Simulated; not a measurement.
## TiC (Fm-3m): free strain along [-110] against strain, fitted and tested on a withheld row

The database entry behind the starting cell differs from later determinations by our own check (0.1 to 0.3 % short, probably kX units), so it need not match the best structure at ambient conditions.

System: TiC (Fm-3m), 1 C and 1 Ti in the cell. From the study “TiC (Fm-3m) under uniaxial strain along [110]”.

Method: DFT LDA, scalar-relativistic, plane waves, PAW; PAW set soft_1. Settings shared by all rows: cutoff 420 eV. The PAW files were made for PBE; the program adapts parts of them to the functional of the run, but their partial waves stay those of PBE, an approximation that was not tested in this session. Only the zone centre was solved, so an instability at another wavevector cannot show here.

Stress is positive in compression; energies are extrapolated to zero smearing, and E0 is that at rest; the edges not held and the atoms are relaxed in each cell; all runs use 16×16×16 k points and Methfessel-Paxton smearing of 0.2 eV.

The table, with one value held back:

| strain (%) | free strain along [-110] (%) |
| --- | --- |
| -4 | 1.331 |
| -3 | 0.981 |
| -2 | 0.642 |
| -1 | ? |
| 0 | 0.000 |
| 1 | -0.300 |
| 2 | -0.580 |
| 3 | -0.841 |
| 4 | -1.088 |

**Question.** Choose a law, fit it, and give the withheld free strain along [-110] (strain = -1 %).

**Law.** A free edge answers a strain in proportion at first, so a cubic holds the ratio and its change. In symbols, y = c0 + c1 x + c2 x² + c3 x³, both in %, with free strain along [-110] in %.

**Fit.** Least squares on 8 rows gives c0 = 7.4467e-5, c1 = -0.30629, c2 = 0.0076346 and c3 = 2.5059e-4.

| strain (%) | computed | fit | computed − fit |
| --- | --- | --- | --- |
| -4 | 1.331 | 1.3314 | -0.0004 |
| -3 | 0.981 | 0.9809 | 0.0001 |
| -2 | 0.642 | 0.6412 | 0.0008 |
| 0 | 0.000 | 0.0001 | -0.0001 |
| 1 | -0.300 | -0.2983 | -0.0017 |
| 2 | -0.580 | -0.5800 | 0.0000 |
| 3 | -0.841 | -0.8433 | 0.0023 |
| 4 | -1.088 | -1.0869 | -0.0011 |

At zero strain the ratio is −c1 = 0.306, the Poisson ratio for this pair of directions.

**Prediction.** At strain = -1 % the law predicts 0.3137 %. The computed value is 0.313 %, within one unit of its last digit of the prediction. The row lies between fitted rows, so this is an interpolation. The miss is of the size of the rounding of the printed values.

Wall times in the study that this comes from, which may hold more runs than are used here (LDA, TiC, 2 atoms, cutoff 420 eV), all on 4 threads of AMD EPYC (Zen 3), shared host:

| run | k-mesh | runs | wall time |
| --- | --- | --- | --- |
| cell relaxation | 8×8×8 | 1 | 3 s |
| cell relaxation | 16×16×16 | 10 | 4 to 32 s each |
| DFPT phonons | 16×16×16 | 9 | 15 to 61 s each |

[Hosts, paths, dates, database ids (printed as entryN), source tags and the programs' standing remarks are cut or masked in the printed files.]
